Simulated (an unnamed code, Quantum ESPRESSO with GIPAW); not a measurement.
# LaF3: NMR parameters from first principles

Wanted: NMR shieldings for each site of LaF3.

Method: DFT, PBEsol, plane-wave PAW (pslibrary 1.0.0 recipes), scalar-relativistic, GIPAW; a patched development version of the program, in Quantum ESPRESSO with GIPAW 8.0dev (patched build).

## (1) The structure

The structure is cubic, space group Fm-3m (No. 225). The conventional cell has a = 5.774 Å, b = 5.774 Å, c = 5.774 Å, α = 90.00°, β = 90.00°, γ = 90.00°. Nearest to La lie 14 F at 2.50 to 2.89 Å. Nearest to F lie 4 La at 2.50 Å and 4 F at 2.50 Å. Nearest to F lie 8 F at 2.50 Å and 6 La at 2.89 Å. Farther neighbours and most contacts between anions are not listed.

Structure file:

```cif
data_structure
_symmetry_space_group_name_H-M 'Fm-3m'
_symmetry_Int_Tables_number 225
_cell_length_a 5.7741
_cell_length_b 5.7741
_cell_length_c 5.7741
_cell_angle_alpha 90.000
_cell_angle_beta 90.000
_cell_angle_gamma 90.000
_cell_volume 192.51
loop_
_atom_site_label
_atom_site_type_symbol
_atom_site_symmetry_multiplicity
_atom_site_Wyckoff_symbol
_atom_site_fract_x
_atom_site_fract_y
_atom_site_fract_z
_atom_site_occupancy
La1 La 4 a 0.00000 0.00000 0.00000 1
F1 F 8 c 0.25000 0.25000 0.75000 1
F2 F 4 b 0.50000 0.00000 0.00000 1
```

The cell is a computed entry of the Materials Project; it need not be the form that is stable at ambient conditions.

This structure had its atoms and cell relaxed beforehand (DFT, PBEsol, plane-wave PAW, default files (PAW set soft_2), scalar-relativistic, the unnamed code), starting from the database entry, since shieldings follow bond lengths closely.

## (2) Self-consistent run

The shielding is a linear response of the occupied states, which this run provides. It is converged far beyond what an energy needs, since the response uses the wavefunctions themselves. No empty states are asked for: the response is solved without them. The mesh has a spacing of 0.38 Å⁻¹ at most. The PAW files were made with ld1.x from the pslibrary 1.0.0 recipes, with GIPAW reconstruction switched on (the recipe of F slightly mended, as the packaged one fails to give a sound file).

scf.in

```
&control
  calculation = 'scf'
  prefix = 'x'
  outdir = './tmp/'
  pseudo_dir = './'
/
&system
  ibrav = 0
  nat = 4
  ntyp = 2
  ecutwfc = 85
  ecutrho = 540
  nbnd = 16
/
&electrons
  conv_thr = 1.0d-10
  mixing_beta = 0.7
  electron_maxstep = 100
/
ATOMIC_SPECIES
  La 138.905 La.pbesol-spfn-kjpaw_psl.1.0.0-gipaw.UPF
  F 18.998 F.pbesol-n-kjpaw_psl.1.0.0-gipaw.UPF
CELL_PARAMETERS angstrom
  -0.00000000 2.88705756 2.88705756
  2.88705756 -0.00000000 2.88705756
  2.88705756 2.88705756 -0.00000000
ATOMIC_POSITIONS crystal
  La -0.00000000 -0.00000000 0.00000000
  F 0.75000000 0.75000000 0.75000000
  F 0.25000000 0.25000000 0.25000000
  F 0.50000000 0.50000000 0.50000000
K_POINTS automatic
  5 5 5 0 0 0
```

The run is started by

```
> mpirun -np 4 pw.x -nk 4 -in scf.in > scf.out
```

The program printed:

```text
using ibrav=0 with symmetry is DISCOURAGED, use correct ibrav instead

     bravais-lattice index     =            0
     lattice parameter (alat)  =       7.7156  a.u.
     unit-cell volume          =     324.7827 (a.u.)^3
     number of atoms/cell      =            4
     number of atomic types    =            2
     number of electrons       =        32.00
     number of Kohn-Sham states=           16
     kinetic-energy cutoff     =      85.0000  Ry
     charge density cutoff     =     540.0000  Ry
     scf convergence threshold =      1.0E-10
     mixing beta               =       0.7000
     number of iterations used =            8  plain     mixing
     Exchange-correlation= SLA-PW-PSX-PSC
                           (   1   4  10   8   0   0   0)
[...]
La               11.00   138.90500     La( 1.00)
     F                 7.00    18.99800     F ( 1.00)

     48 Sym. Ops., with inversion, found
[...]
number of k points=    10
[...]
Dense  grid:    69041 G-vectors     FFT dimensions: (  60,  60,  60)

     Smooth grid:    34333 G-vectors     FFT dimensions: (  45,  45,  45)

     Check: negative core charge=   -0.000002

     Initial potential from superposition of free atoms

     starting charge      31.9728, renormalised to      32.0000
     Starting wfcs are   32 randomized atomic wfcs

     Self-consistent Calculation

     iteration #  1     ecut=    85.00 Ry     beta= 0.70
     Davidson diagonalization with overlap
     ethr =  1.00E-02,  avg # of iterations =  1.0

     total energy              =    -628.44716697 Ry
     estimated scf accuracy    <       0.42845626 Ry

     iteration #  2     ecut=    85.00 Ry     beta= 0.70
     Davidson diagonalization with overlap
     ethr =  1.34E-03,  avg # of iterations =  3.1

     total energy              =    -628.56949389 Ry
     estimated scf accuracy    <       0.45709131 Ry

     iteration #  3     ecut=    85.00 Ry     beta= 0.70
     Davidson diagonalization with overlap
     ethr =  1.34E-03,  avg # of iterations =  2.0

     total energy              =    -628.64930899 Ry
     estimated scf accuracy    <       0.00493492 Ry

[...]
total energy              =    -628.65469505 Ry
[...]
iteration # 20     ecut=    85.00 Ry     beta= 0.70
     Davidson diagonalization with overlap
     ethr =  1.54E-12,  avg # of iterations =  2.0

     total energy              =    -628.65469505 Ry
     estimated scf accuracy    <          1.8E-10 Ry

     iteration # 21     ecut=    85.00 Ry     beta= 0.70
     Davidson diagonalization with overlap
     ethr =  5.50E-13,  avg # of iterations =  3.5

     End of self-consistent calculation
     [one-electron energies left out]

!    total energy              =    -628.65469505 Ry
     total all-electron energy =    -17578.696209 Ry
     estimated scf accuracy    <          1.5E-11 Ry

     The total energy is the sum of the following terms:
     one-electron contribution =     -37.49586386 Ry
     hartree contribution      =      44.34745185 Ry
     xc contribution           =    -100.77763718 Ry
     ewald contribution        =    -174.81850506 Ry
     one-center paw contrib.   =    -359.91014080 Ry

     convergence has been achieved in  21 iterations
[...]
JOB DONE.
```

The job ended after 69 s (4 MPI ranks of Intel Xeon Platinum 8259CL at 2.50GHz (Skylake/Cascade Lake), shared host; peak memory 1.1 GiB; 4.6 min of CPU time).

It converged in 21 cycles to an estimated accuracy of 1e-11 Ry, on 10 irreducible k-points.

## (3) Magnetic response

The job finds the current that a weak uniform field induces (applied as a long wave, q_gipaw) and the field that this current makes at each nucleus. On atoms with p or d valence electrons much of the paramagnetic part arises close to the nucleus, where the PAW partial waves rebuild the true states. pawproj makes the reconstruction use the PAW data sets' own projectors.

nmr.in

```
&inputgipaw
  job = 'nmr'
  prefix = 'x'
  tmp_dir = './tmp/'
  restart_mode = 'from_scratch'
  verbosity = 'low'
  q_gipaw = 0.01
  spline_ps = .true.
  conv_threshold = 1.0d-14
  use_nmr_macroscopic_shape = .false.
  pawproj(1) = .true.
  pawproj(2) = .true.
/
```

The run is started by

```
> mpirun -np 4 gipaw.x -in nmr.in > nmr.out
```

The program printed:

```text
[banner, memory and clock lines left out]
[a note of our patched build left out]

     Parallelizing q-star over 1 images

     IMPORTANT: XC functional enforced from input :
     Exchange-correlation= PBESOL
                           (   1   4  10   8   0   0   0)
     Any further DFT definition will be discarded
     Please, verify this is what you really want

     Check: negative core charge=   -0.000002
[...]
projs nearly linearly dependent: l=0  n1,n2= 1, 2  s=  0.99388769
[...]
alpha_pv=     58.9618 eV

     spline_ps is .false., expect some extrapolation errors

     q-space interpolation up to   102.00 Rydberg

     GIPAW job: nmr
     NMR macroscopic correction: no
[...]
Computing the magnetic susceptibility     isolve=0    ethr=  0.1000E-13
     Starting from scratch
     k-point #    1 of    10      pool #  1    cpu time:       3.7
[...]
End of magnetic susceptibility calculation

     f-sum rule (1st term):
           -30.3263         -0.0000         -0.0000
            -0.0000        -30.3263         -0.0000
            -0.0000         -0.0000        -30.3263

     f-sum rule (2nd term):
            -1.0334          0.0000          0.0000
             0.0000         -1.0334          0.0000
             0.0000          0.0000         -1.0334

     f-sum rule (should be   -31.3596):
           -31.3597         -0.0000         -0.0000
            -0.0000        -31.3597         -0.0000
            -0.0000         -0.0000        -31.3597

[... susceptibilities left out ...]
     Contributions to the NMR chemical shifts: -------------------------------

     Macroscopic shape contribution in ppm:                    0.00
             0.0000          0.0000          0.0000
             0.0000          0.0000          0.0000
             0.0000          0.0000          0.0000

     Core contribution in ppm:

     Atom  1  La  pos: (  0.000000  0.000000 -0.000000)  core sigma:        6274.01
     Atom  2  F   pos: (  1.060660  1.060660  1.060660)  core sigma:         305.83
     Atom  3  F   pos: (  0.353553  0.353553  0.353553)  core sigma:         305.83
     Atom  4  F   pos: (  0.707107  0.707107  0.707107)  core sigma:         305.83

     Bare contribution in ppm:

     Atom  1  La  pos: (  0.000000  0.000000 -0.000000)  bare sigma:          45.39
[...]
Atom  2  F   pos: (  1.060660  1.060660  1.060660)  bare sigma:          37.44
[...]
Atom  3  F   pos: (  0.353553  0.353553  0.353553)  bare sigma:          37.44
[...]
Atom  4  F   pos: (  0.707107  0.707107  0.707107)  bare sigma:          53.25
[...]
Diamagnetic contribution in ppm:

     Atom  1  La  pos: (  0.000000  0.000000 -0.000000)  dia sigma:         -32.18
[...]
Atom  2  F   pos: (  1.060660  1.060660  1.060660)  dia sigma:          43.13
[...]
Atom  3  F   pos: (  0.353553  0.353553  0.353553)  dia sigma:          43.13
[...]
Atom  4  F   pos: (  0.707107  0.707107  0.707107)  dia sigma:          42.90
[...]
Paramagnetic contribution in ppm:

     Atom  1  La  pos: (  0.000000  0.000000 -0.000000)  para sigma:       -4007.09
[...]
Atom  2  F   pos: (  1.060660  1.060660  1.060660)  para sigma:         -36.90
[...]
Atom  3  F   pos: (  0.353553  0.353553  0.353553)  para sigma:         -36.90
[...]
Atom  4  F   pos: (  0.707107  0.707107  0.707107)  para sigma:          31.72
[...]
Paramagnetic US occ-occ contribution in ppm:

     Atom  1  La  pos: (  0.000000  0.000000 -0.000000)  para_oo sigma:         -13.72
[...]
Atom  2  F   pos: (  1.060660  1.060660  1.060660)  para_oo sigma:          -0.35
[...]
Atom  3  F   pos: (  0.353553  0.353553  0.353553)  para_oo sigma:          -0.35
[...]
Atom  4  F   pos: (  0.707107  0.707107  0.707107)  para_oo sigma:          -0.49
[...]
Paramagnetic US L_R Q_R contribution in ppm:

     Atom  1  La  pos: (  0.000000  0.000000 -0.000000)  para_lq sigma:        2393.47
[...]
Atom  2  F   pos: (  1.060660  1.060660  1.060660)  para_lq sigma:        -324.14
[...]
Atom  3  F   pos: (  0.353553  0.353553  0.353553)  para_lq sigma:        -324.14
[...]
Atom  4  F   pos: (  0.707107  0.707107  0.707107)  para_lq sigma:        -326.61
[...]
Total NMR chemical shifts in ppm: ---------------------------------------
     (adopting the Simpson convention for anisotropy and asymmetry)-----------

     Atom  1  La  pos: (  0.000000  0.000000 -0.000000)  Total sigma:        4659.89
          4659.8877          0.0000          0.0000
             0.0000       4659.8877          0.0000
             0.0000          0.0000       4659.8877

     La      1    anisotropy:      0.00    eta:    0.0000
[...]
Atom  2  F   pos: (  1.060660  1.060660  1.060660)  Total sigma:          25.01
            25.0149          0.0000          0.0000
             0.0000         25.0149          0.0000
             0.0000          0.0000         25.0149

     F       2    anisotropy:     -0.00    eta:    0.0000
[...]
Atom  3  F   pos: (  0.353553  0.353553  0.353553)  Total sigma:          25.01
[... its tensor is left out ...]
     Atom  4  F   pos: (  0.707107  0.707107  0.707107)  Total sigma:         106.59
           106.5866          0.0000         -0.0000
            -0.0000        106.5866          0.0000
            -0.0000         -0.0000        106.5866

     F       4    anisotropy:      0.00    eta:    0.0000
[...]
```

Wall time 2.2 min (4 MPI ranks); peak memory 0.84 GiB; 8.7 min of CPU time.

The f-sum rule is met to 1.0e-4 of 31.4 (3.2e-4 %). Converged shieldings require that this miss be small, but a small miss does not prove them.

From the symmetric part of each tensor, with principal values σ11 ≤ σ22 ≤ σ33: σ_iso is their mean, the span is σ33 − σ11 and the skew 3(σ_iso − σ22)/span. (gipaw.x prints an anisotropy in another convention.)

| site | atom no. | atoms in cell | σ_iso (ppm) | span (ppm) | skew |
| --- | --- | --- | --- | --- | --- |
| La | 1 | 1 | 4660 | 0 | - |
| F(1) | 2 | 2 | 25.0 | 0.0 | - |
| F(2) | 4 | 1 | 106.6 | 0.0 | - |

The macroscopic shape term is switched off. For a spherical sample the valence susceptibility of this run would add about 8 ppm to every site, a rough estimate, since the susceptibility converges slowly and lacks part of the PAW terms. Differences within the crystal don't depend on it, but shieldings of different compounds can't be compared to better than a few ppm without it.

La, F(1) and F(2) sit on cubic site symmetry, where the tensor must be isotropic.

How the isotropic values are made up (ppm). The core part is that of the free atom's core; bare is the current of the smooth valence states; the last two are what the PAW spheres add to the diamagnetic and the paramagnetic current:

| site | core | bare | reconstruction, dia | reconstruction, para |
| --- | --- | --- | --- | --- |
| La | 6274.0 | 45.4 | -32.2 | -1627.3 |
| F(1) | 305.8 | 37.4 | 43.1 | -361.4 |
| F(2) | 305.8 | 53.2 | 42.9 | -295.4 |

The quadrupolar nuclei (139La) sit on sites where the field gradient vanishes by symmetry, so they have no quadrupolar coupling.

## (4) Sites, surroundings and shifts

Covalently bonded atoms count as neighbours within 1.18 times the sum of their radii. Otherwise a cation's neighbours lie within 1.2 times its shortest bond (1.3 for large cations, each anion's radius taken off where they differ), and an anion's are the cations that count it.

| site | atom no. | atoms in cell | surroundings | bonds (Å) | σ_iso (ppm) |
| --- | --- | --- | --- | --- | --- |
| La | 1 | 1 | LaF14 | 2.50 to 2.89 | 4660 |
| F(1) | 2 | 2 | bound to La4 | 2.500 | 25.0 |
| F(2) | 4 | 1 | bound to La6 | 2.887 | 106.6 |

By surroundings the F shieldings are 4-coordinate: 25.0; 6-coordinate: 106.6 ppm.

Simulated spectrum: 19F MAS at 25 kHz, 20 T (801.6 MHz), lines broadened by 2 ppm; the axis counts ppm from the isotropic position of F(2), as −Δσ; rigid lattice, with dipolar and J couplings left out. Its lines over 1.5 % of the strongest:

| offset (ppm) | area |
| --- | --- |
| 81.6 | 1.00 |
| 0.0 | 0.50 |

At this broadening the 2 isotropic lines are resolved; in a real sample the residual dipolar coupling among these abundant spins may hide that.

## (5) Summary of results

```yaml
19f_shielding_without_shape_term: 25.0, 106.6 ppm
139la_shielding_without_shape_term: 4660 ppm
```

In words: 19F has 2 sites, in the ratio 2:1: F(1) (bound to La4) at a shielding of 25.0 and F(2) (bound to La6) at a shielding of 106.6 ppm, shape term left out. A shift needs a reference, δ = σ_ref − σ, fixed on measured compounds; for 19F of this kind at this level too few were at hand, or they scattered too widely about a line, so none is given. No sound run at another cutoff or mesh is at hand, so convergence rests on the f-sum rule and on experience with these files. Spin-orbit coupling is missing, which matters for La. Semilocal functionals place the empty 4f states of La too low, which is known to deshield neighbouring F too much. The scalar-relativistic files are used with non-relativistic response operators, which weighs most on the heavy atoms' own shieldings. This build of gipaw.x prints that it is not audited and that its numbers are no references by themselves. It also reports spline_ps as false although the input sets it; why was not traced.

[Banner, clock, file and message-heading lines were taken out of the pw.x and gipaw.x logs.]

[Logs are printed without paths, hosts, clocks, repeated set-up lines and the standing remarks that a program may print on its own settings, such as how far it seeks lower states.]

[Hosts, paths, dates, database ids (printed as entryN), source tags and the programs' standing remarks are cut or masked in the printed files.]

[Where no reference line passes its bar on scatter, no shift is given, so a measured shift of this compound may stand uncompared.]
